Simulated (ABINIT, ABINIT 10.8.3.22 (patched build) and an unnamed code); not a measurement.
**H (Cmce): one GW calculation in two programs**

Aim: repeat a many-body step on H (Cmce) in a second program.

Program: ABINIT 10.8.3.22 (patched build) and the unnamed code. Level of theory: PBEsol and many-body steps on it, plane waves. Results are calculated unless marked as measured.

## 1. The structure

The structure is orthorhombic, space group Cmce (No. 64). Conventional cell: a = 5.247 Å, b = 5.134 Å, c = 4.142 Å, α = 90.00°, β = 90.00°, γ = 90.00°. H has 1 H at 0.74 Å nearest.

The cell and positions are those that the Materials Project relaxed with its own functionals (PBE, PBE+U or r2SCAN), kept fixed.

## 2. Empty states on the mesh, 4×4×2 mesh, 100 bands

This step: ABINIT 10.8.3.22 (patched build); DFT, PBEsol, plane waves, norm-conserving pseudopotentials.

The sums over transitions need many empty states on a uniform mesh; this step solves for them.

Input file run.abi:

```
acell 3*1.0 Angstrom
rprim 
  2.623481379900 -2.566904816800 0.000000000000
  2.623481379900 2.566904816800 0.000000000000
  0.000000000000 0.000000000000 4.141818000000
ntypat 1
znucl 1
natom 4
typat 1 1 1 1
xred 
  0.953295630000 0.046704370000 0.068508890000
  0.453295630000 0.546704370000 0.431491110000
  0.546704370000 0.453295630000 0.568508890000
  0.046704370000 0.953295630000 0.931491110000
pp_dirpath "pseudos"
pseudos "H.upf"
ecut 32
ngkpt 4 4 2
nshiftk 1
shiftk 0 0 0
kptopt 1
chksymbreak 0
iscf -2
irdden 1
istwfk *1
nband 100
nbdbuf 8
tolwfr 1e-09
nstep 60
prtvol 0
indata_prefix "in"
outdata_prefix "out"
tmpdata_prefix "tmp"
```

Command:

```sh
$ abinit run.abi > log
```

Numbers of over 12 decimals in the logs are rounded to 6 here.

The log of the run:

```text
.Version 10.8.3.22 of ABINIT. v10.8.2 released Aug 2026.

 Symmetries : space group Cm c a (# 64); Bravais oC (1-face-center ortho.)
[... echo of the input left out ...]
== DATASET  1 ==================================================================
-   mpi_nproc: 1, omp_nthreads: -1 (-1 if OMP is not activated)

--- !DatasetInfo
iteration_state: {dtset: 1, }
dimensions: {natom: 4, nkpt: 14, mband: 100, nsppol: 1, nspinor: 1, nspden: 1, mpw: 3296, }
cutoff_energies: {ecut:  32.0, pawecutdg:  -1.0, }
[...]
2.30167    2.64961    2.67612    2.69557    2.72770    2.73142    2.75282    2.75976
   2.76439    2.76479    2.76503    2.93181    2.94303    2.97151    2.97408    3.01650
   3.03267    3.03570    3.04147    3.08274
 prteigrs : prtvol=0 or 1, do not print more k-points.

== END DATASET(S) ==============================================================
================================================================================

 -outvars: echo values of variables after computation  --------
            nband         100
             nkpt          14
          spgroup          64
 [... the other variables as echoed above ...]

 Calculation completed.
```

Wall time 75 s (1 MPI rank of Intel Xeon Platinum 8375C at 2.90GHz (Ice Lake), shared host); peak memory 0.13 GiB.

This step gave:

- gap: 9.148 eV
- k of the valence top: 0, 0, 0
- k of the conduction bottom: 0.5, 0, 0.5
- least direct gap: 9.771 eV
- k points computed: 14
- lowest point of the top converged band, above the valence top: 80.5990 eV

On this mesh the gap is 9.148 eV.

The density comes from a self-consistent run that is not shown.

## 3. Screening, 4×4×2 mesh, 38 bands, screening to 114.3 eV

The RPA dielectric matrix is built and inverted for each q.

This step: RPA screening on PBEsol, plane waves, norm-conserving pseudopotentials.

Changes to run.abi since step 2:

```diff
@@ -22,10 +22,11 @@
 chksymbreak 0
-iscf -2
-irdden 1
 istwfk *1
-nband 100
-nbdbuf 8
-tolwfr 1e-09
-nstep 60
-prtvol 0
+occopt 1
+irdwfk 1
+optdriver 3
+nband 38
+ecuteps 4.2
+inclvkb 2
+awtr 1
+symchi 1
 indata_prefix "in"
```

Command:

```sh
$ abinit run.abi > log
```

The log of the run:

```text
.Version 10.8.3.22 of ABINIT. v10.8.2 released Aug 2026.

 Symmetries : space group Cm c a (# 64); Bravais oC (1-face-center ortho.)
[... echo of the input left out ...]
== DATASET  1 ==================================================================
-   mpi_nproc: 1, omp_nthreads: -1 (-1 if OMP is not activated)

--- !DatasetInfo
iteration_state: {dtset: 1, }
dimensions: {natom: 4, nkpt: 14, mband: 38, nsppol: 1, nspinor: 1, nspden: 1, mpw: 3296, }
cutoff_energies: {ecut:  32.0, pawecutdg:  -1.0, }
electrons: {nelect:   4.00000000E+00, charge:   0.00000000E+00, occopt:   1.00000000E+00, tsmear:   1.00000000E-02, }

 SCREENING: Calculation of the susceptibility and dielectric matrices

 Based on a program developped by R.W. Godby, V. Olevano, G. Onida, and L. Reining.
 Incorporated in ABINIT by V. Olevano, G.-M. Rignanese, and M. Torrent.
.Using double precision arithmetic ; gwpc =  8

[... cell and pseudopotentials left out ...]
--------------------------------------------------------------------------------

 ==== K-mesh for the wavefunctions ====
 Number of points in the irreducible wedge :    14
[... list of points left out ...]
 Together with  8 symmetry operations and time-reversal symmetry
 yields    32 points in the full Brillouin Zone.

 ==== Q-mesh for the screening function ====
 Number of points in the irreducible wedge :    14
[... list of points left out ...]
 Together with  8 symmetry operations and time-reversal symmetry
 yields    32 points in the full Brillouin Zone.

 setmesh: FFT mesh size selected  =    30x   30x   30
          total number of points  =        27000

 vcoul_init : cutoff-mode = AUXILIARY_FUNCTION
 q-points for optical limit:   1
     1)      0.000010    0.000020    0.000030

- screening: taking advantage of time-reversal symmetry
- Maximum band index for partially occupied states nbvw = 2
- Remaining bands to be divided among processors   nbcw = 36
- Number of bands treated by each node ~36

 Number of electrons calculated from density =    4.0000; Expected =    4.0000
 average of density, n =  0.010626
 r_s =    2.8218
 omega_plasma =    9.9434 [eV]

 calculating chi0 at frequencies [eV] :
  1    0.000000E+00    0.000000E+00
  2    0.000000E+00    9.943354E+00

--------------------------------------------------------------------------------
  q-point number  1        q = ( 0.000000, 0.000000, 0.000000) [r.l.u.]
--------------------------------------------------------------------------------
[... chi0 elements left out ...]
 For q-point:  0.000010 0.000020 0.000030
  dielectric constant =   1.3815
  dielectric constant without local fields =   1.5012

  Average fulfillment of the sum rule on Im[epsilon] for q-point    1 :     74.68  [%]
[... wings left out ...]
  q-point number  2        q = ( 0.250000, 0.000000, 0.000000) [r.l.u.]
--------------------------------------------------------------------------------
[... chi0 elements left out ...]
  Average fulfillment of the sum rule on Im[epsilon] for q-point    2 :     88.05  [%]

 [... 12 further q-points ...]
```

It took 10 s on 1 MPI rank; peak memory 0.3 GiB.

This step gave:

```yaml
eps_infinity_with_local_fields_on_this_mesh_along_the_program_s_q_direction: 1.381
the_same_without_local_fields: 1.501
plasma_frequency: 9.943 eV
plane_waves_in_the_screening_matrix: 155
```

Local fields lower ε∞ by 8 %. On a Γ-centred mesh this coarse the value itself is usually too large, while a short band sum pulls it down.

## 4. ABINIT, norm-conserving, Godby-Needs plasmon pole

The self-energy is evaluated for the states that the input lists, and the levels follow from it, in one-shot runs by the linearised quasiparticle equation.

This step: G0W0 on PBEsol, plane waves, norm-conserving pseudopotentials.

Changes to run.abi since step 3:

```diff
@@ -25,8 +25,17 @@
 irdwfk 1
-optdriver 3
+optdriver 4
 nband 38
+gwcalctyp 0
+ecutsigx 32
+symsigma 1
+nkptgw 2
+kptgw 
+  0.0000000000 0.0000000000 0.0000000000
+  0.5000000000 0.0000000000 0.5000000000
+bdgw 
+  1 4
+  1 4
 ecuteps 4.2
-inclvkb 2
-awtr 1
-symchi 1
+irdscr 1
+ppmodel 1
 indata_prefix "in"
```

Command:

```sh
$ abinit run.abi > log
```

The log of the run:

```text
.Version 10.8.3.22 of ABINIT. v10.8.2 released Aug 2026.

 Symmetries : space group Cm c a (# 64); Bravais oC (1-face-center ortho.)
[... echo of the input left out ...]
== DATASET  1 ==================================================================
-   mpi_nproc: 1, omp_nthreads: -1 (-1 if OMP is not activated)

--- !DatasetInfo
iteration_state: {dtset: 1, }
dimensions: {natom: 4, nkpt: 14, mband: 38, nsppol: 1, nspinor: 1, nspden: 1, mpw: 3296, }
cutoff_energies: {ecut:  32.0, pawecutdg:  -1.0, }
electrons: {nelect:   4.00000000E+00, charge:   0.00000000E+00, occopt:   1.00000000E+00, tsmear:   1.00000000E-02, }

 SIGMA: Calculation of the GW corrections

 Based on a program developped by R.W. Godby, V. Olevano, G. Onida, and L. Reining.
 Incorporated in ABINIT by V. Olevano, G.-M. Rignanese, and M. Torrent.
.Using double precision arithmetic ; gwpc =  8

[... cell and pseudopotentials left out ...]
--------------------------------------------------------------------------------

 ==== K-mesh for the wavefunctions ====
 Number of points in the irreducible wedge :    14
[... list of points left out ...]
 Together with  8 symmetry operations and time-reversal symmetry
 yields    32 points in the full Brillouin Zone.

 ==== Q-mesh for screening function ====
 Number of points in the irreducible wedge :    14
[... list of points left out ...]
 Together with  8 symmetry operations and time-reversal symmetry
 yields    32 points in the full Brillouin Zone.

 vcoul_init : cutoff-mode = AUXILIARY_FUNCTION
 q-points for optical limit:   1
     1)      0.000010    0.000020    0.000030
 setmesh: FFT mesh size selected  =    36x   36x   40
          total number of points  =        51840

 Number of electrons calculated from density =    4.0000; Expected =    4.0000
 average of density, n =  0.010626
 r_s =    2.8218
 omega_plasma =    9.9434 [eV]

 === KS Band Gaps ===
  >>>> For spin  1
   Minimum direct gap =   9.7715 [eV], located at k-point      :   0.5000  0.0000  0.5000
   Fundamental gap    =   9.1479 [eV], Top of valence bands at :   0.0000  0.0000  0.0000
                                       Bottom of conduction at :   0.5000  0.0000  0.5000
 SIGMA fundamental parameters:
 PLASMON POLE MODEL  1
 number of plane-waves for SigmaX                 3251
 number of plane-waves for SigmaC and W            155
 number of plane-waves for wavefunctions          3251
 number of bands                                    38
 number of independent spin polarizations            1
 number of spinorial components                      1
 number of k-points in IBZ                          14
 number of q-points in IBZ                          14
 number of symmetry operations                       8
 number of k-points in BZ                           32
 number of q-points in BZ                           32
 number of frequencies for dSigma/dE                 9
 frequency step for dSigma/dE [eV]                0.25
 number of omega for Sigma on real axis              0
 max omega for Sigma on real axis  [eV]           0.00
 zcut for avoiding poles [eV]                     0.10

 EPSILON^-1 parameters (SCR file):
 dimension of the eps^-1 matrix on file            155
 dimension of the eps^-1 matrix used               155
 number of plane-waves for wavefunctions          3251
 number of bands                                    38
 number of q-points in IBZ                          14
 number of frequencies                               2
 number of real frequencies                          1
 number of imag frequencies                          1

 matrix elements of self-energy operator (all in [eV])

 Perturbative Calculation

--- !SelfEnergy_ee
iteration_state: {dtset: 1, }
kpoint     : [   0.000,    0.000,    0.000, ]
spin       : 1
KS_gap     :   11.299
QP_gap     :   17.658
Delta_QP_KS:    6.359
data: !SigmaeeData |
     Band     E0 <VxcDFT>   SigX SigC(E0)      Z dSigC/dE  Sig(E)    E-E0       E
        1 -10.164 -10.554 -16.615   1.232   0.858  -0.166 -14.696  -4.142 -14.306
        2  -8.345 -12.528 -18.089   1.156   0.861  -0.161 -16.321  -3.793 -12.139
        3   2.953  -6.473  -2.230  -1.430   0.912  -0.096  -3.907   2.566   5.519
        4   4.260  -6.867  -3.237  -1.473   0.905  -0.105  -4.915   1.951   6.211

--- !SelfEnergy_ee
iteration_state: {dtset: 1, }
kpoint     : [   0.500,    0.000,    0.500, ]
spin       : 1
KS_gap     :    9.771
QP_gap     :   15.660
Delta_QP_KS:    5.888
data: !SigmaeeData |
     Band     E0 <VxcDFT>   SigX SigC(E0)      Z dSigC/dE  Sig(E)    E-E0       E
        1  -8.969 -11.881 -17.638   1.189   0.860  -0.163 -15.808  -3.927 -12.896
        2  -8.969 -11.881 -17.638   1.189   0.860  -0.163 -15.808  -3.927 -12.896
        3   0.802  -5.191  -1.695  -1.366   0.921  -0.086  -3.230   1.961   2.763
        4   0.802  -5.191  -1.695  -1.366   0.921  -0.086  -3.230   1.961   2.763

== END DATASET(S) ==============================================================
================================================================================

 -outvars: echo values of variables after computation  --------
           etotal      0.0000000000E+00
            nband          38
             nkpt          14
          spgroup          64
 [... the other variables as echoed above ...]

 Calculation completed.
```

Wall time 7.8 s (1 MPI rank); peak memory 0.32 GiB.

Numbers from this step:

```
G0W0 gap on the points computed              : 14.90 eV
starting gap on the mesh                     : 9.148 eV
k of the valence top                         : 0, 0, 0
k of the conduction bottom                   : 0.5, 0, 0.5
Z at the valence top                         : 0.861
Z at the conduction bottom                   : 0.921
least direct G0W0 gap on the computed points : 15.66 eV
```

The gap on the mesh goes from 9.15 eV to 14.90 eV, a correction of +5.75 eV.

## 5. Screening, 4×4×2 mesh, 38 bands, screening to 114.3 eV

This step: RPA screening on PBEsol, plane waves, norm-conserving pseudopotentials.

Changes to run.abi since step 4:

```diff
@@ -25,17 +25,14 @@
 irdwfk 1
-optdriver 4
+optdriver 3
 nband 38
-gwcalctyp 0
-ecutsigx 32
-symsigma 1
-nkptgw 2
-kptgw 
-  0.0000000000 0.0000000000 0.0000000000
-  0.5000000000 0.0000000000 0.5000000000
-bdgw 
-  1 4
-  1 4
 ecuteps 4.2
-irdscr 1
-ppmodel 1
+inclvkb 2
+awtr 1
+symchi 1
+gwcalctyp 2
+nfreqre 16
+freqremax 40 eV
+nfreqim 8
+spmeth 1
+nomegasf 120
 indata_prefix "in"
```

Command:

```sh
$ abinit run.abi > log
```

The log of the run:

```text
.Version 10.8.3.22 of ABINIT. v10.8.2 released Aug 2026.

 Symmetries : space group Cm c a (# 64); Bravais oC (1-face-center ortho.)
[... echo of the input left out ...]
== DATASET  1 ==================================================================
-   mpi_nproc: 1, omp_nthreads: -1 (-1 if OMP is not activated)

--- !DatasetInfo
iteration_state: {dtset: 1, }
dimensions: {natom: 4, nkpt: 14, mband: 38, nsppol: 1, nspinor: 1, nspden: 1, mpw: 3296, }
cutoff_energies: {ecut:  32.0, pawecutdg:  -1.0, }
electrons: {nelect:   4.00000000E+00, charge:   0.00000000E+00, occopt:   1.00000000E+00, tsmear:   1.00000000E-02, }

 SCREENING: Calculation of the susceptibility and dielectric matrices

 Based on a program developped by R.W. Godby, V. Olevano, G. Onida, and L. Reining.
 Incorporated in ABINIT by V. Olevano, G.-M. Rignanese, and M. Torrent.
.Using double precision arithmetic ; gwpc =  8

[... cell and pseudopotentials left out ...]
--------------------------------------------------------------------------------

 ==== K-mesh for the wavefunctions ====
 Number of points in the irreducible wedge :    14
[... list of points left out ...]
 Together with  8 symmetry operations and time-reversal symmetry
 yields    32 points in the full Brillouin Zone.

 ==== Q-mesh for the screening function ====
 Number of points in the irreducible wedge :    14
[... list of points left out ...]
 Together with  8 symmetry operations and time-reversal symmetry
 yields    32 points in the full Brillouin Zone.

 setmesh: FFT mesh size selected  =    30x   30x   30
          total number of points  =        27000

 vcoul_init : cutoff-mode = AUXILIARY_FUNCTION
 q-points for optical limit:   1
     1)      0.000010    0.000020    0.000030

- screening: taking advantage of time-reversal symmetry
- Maximum band index for partially occupied states nbvw = 2
- Remaining bands to be divided among processors   nbcw = 36
- Number of bands treated by each node ~36

 Number of electrons calculated from density =    4.0000; Expected =    4.0000
 average of density, n =  0.010626
 r_s =    2.8218
 omega_plasma =    9.9434 [eV]

 calculating chi0 at frequencies [eV] :
  1    0.000000E+00    0.000000E+00
  2    2.666667E+00    0.000000E+00
  3    5.333333E+00    0.000000E+00
[...]
23    0.000000E+00    2.532399E+01
 24    0.000000E+00    3.565646E+01

--------------------------------------------------------------------------------
  q-point number  1        q = ( 0.000000, 0.000000, 0.000000) [r.l.u.]
--------------------------------------------------------------------------------
[... chi0 elements left out ...]
  [... further frequencies ...]

 No. of calculated frequencies >  15, stop printing
 For q-point:  0.000010 0.000020 0.000030
  dielectric constant =   1.3816
  dielectric constant without local fields =   1.5014

  Average fulfillment of the sum rule on Im[epsilon] for q-point    1 :     74.68  [%]
[... wings left out ...]
  q-point number  2        q = ( 0.250000, 0.000000, 0.000000) [r.l.u.]
--------------------------------------------------------------------------------
[... chi0 elements left out ...]
  [... further frequencies ...]

 No. of calculated frequencies >  15, stop printing
  Average fulfillment of the sum rule on Im[epsilon] for q-point    2 :     88.05  [%]

 [... 12 further q-points ...]
```

Wall time 14 s (1 MPI rank); peak memory 0.36 GiB.

This step gave:

- ε∞ with local fields, on this mesh, along the program's q direction: 1.382
- the same without local fields: 1.501
- plasma frequency: 9.943 eV
- plane waves in the screening matrix: 155

(Part 1 of 2 ends here.)

[Paths, hosts, dates, memory and timing lines, banners, echoed tables and standing remarks are left out of the program output.]

[Logs are printed without paths, hosts, clocks, repeated set-up lines and the standing remarks that a program may print on its own settings, such as how far it seeks lower states.]

[Runs of the session that timed out or met a known fault of the program may be left out.]

[Hosts, paths, dates, database ids (printed as entryN), source tags and the programs' standing remarks are cut or masked in the printed files.]

[G0W0 gaps are taken among the corrected bands and points alone; a level outside them can change the order at an edge.]

[Where the unnamed code stands beside ABINIT at settings called matched, ABINIT's density can come from a denser mesh and the files from another edition; pairs whose starting gaps differed by over 0.03 eV were left out, so agreement reads better than it is.]
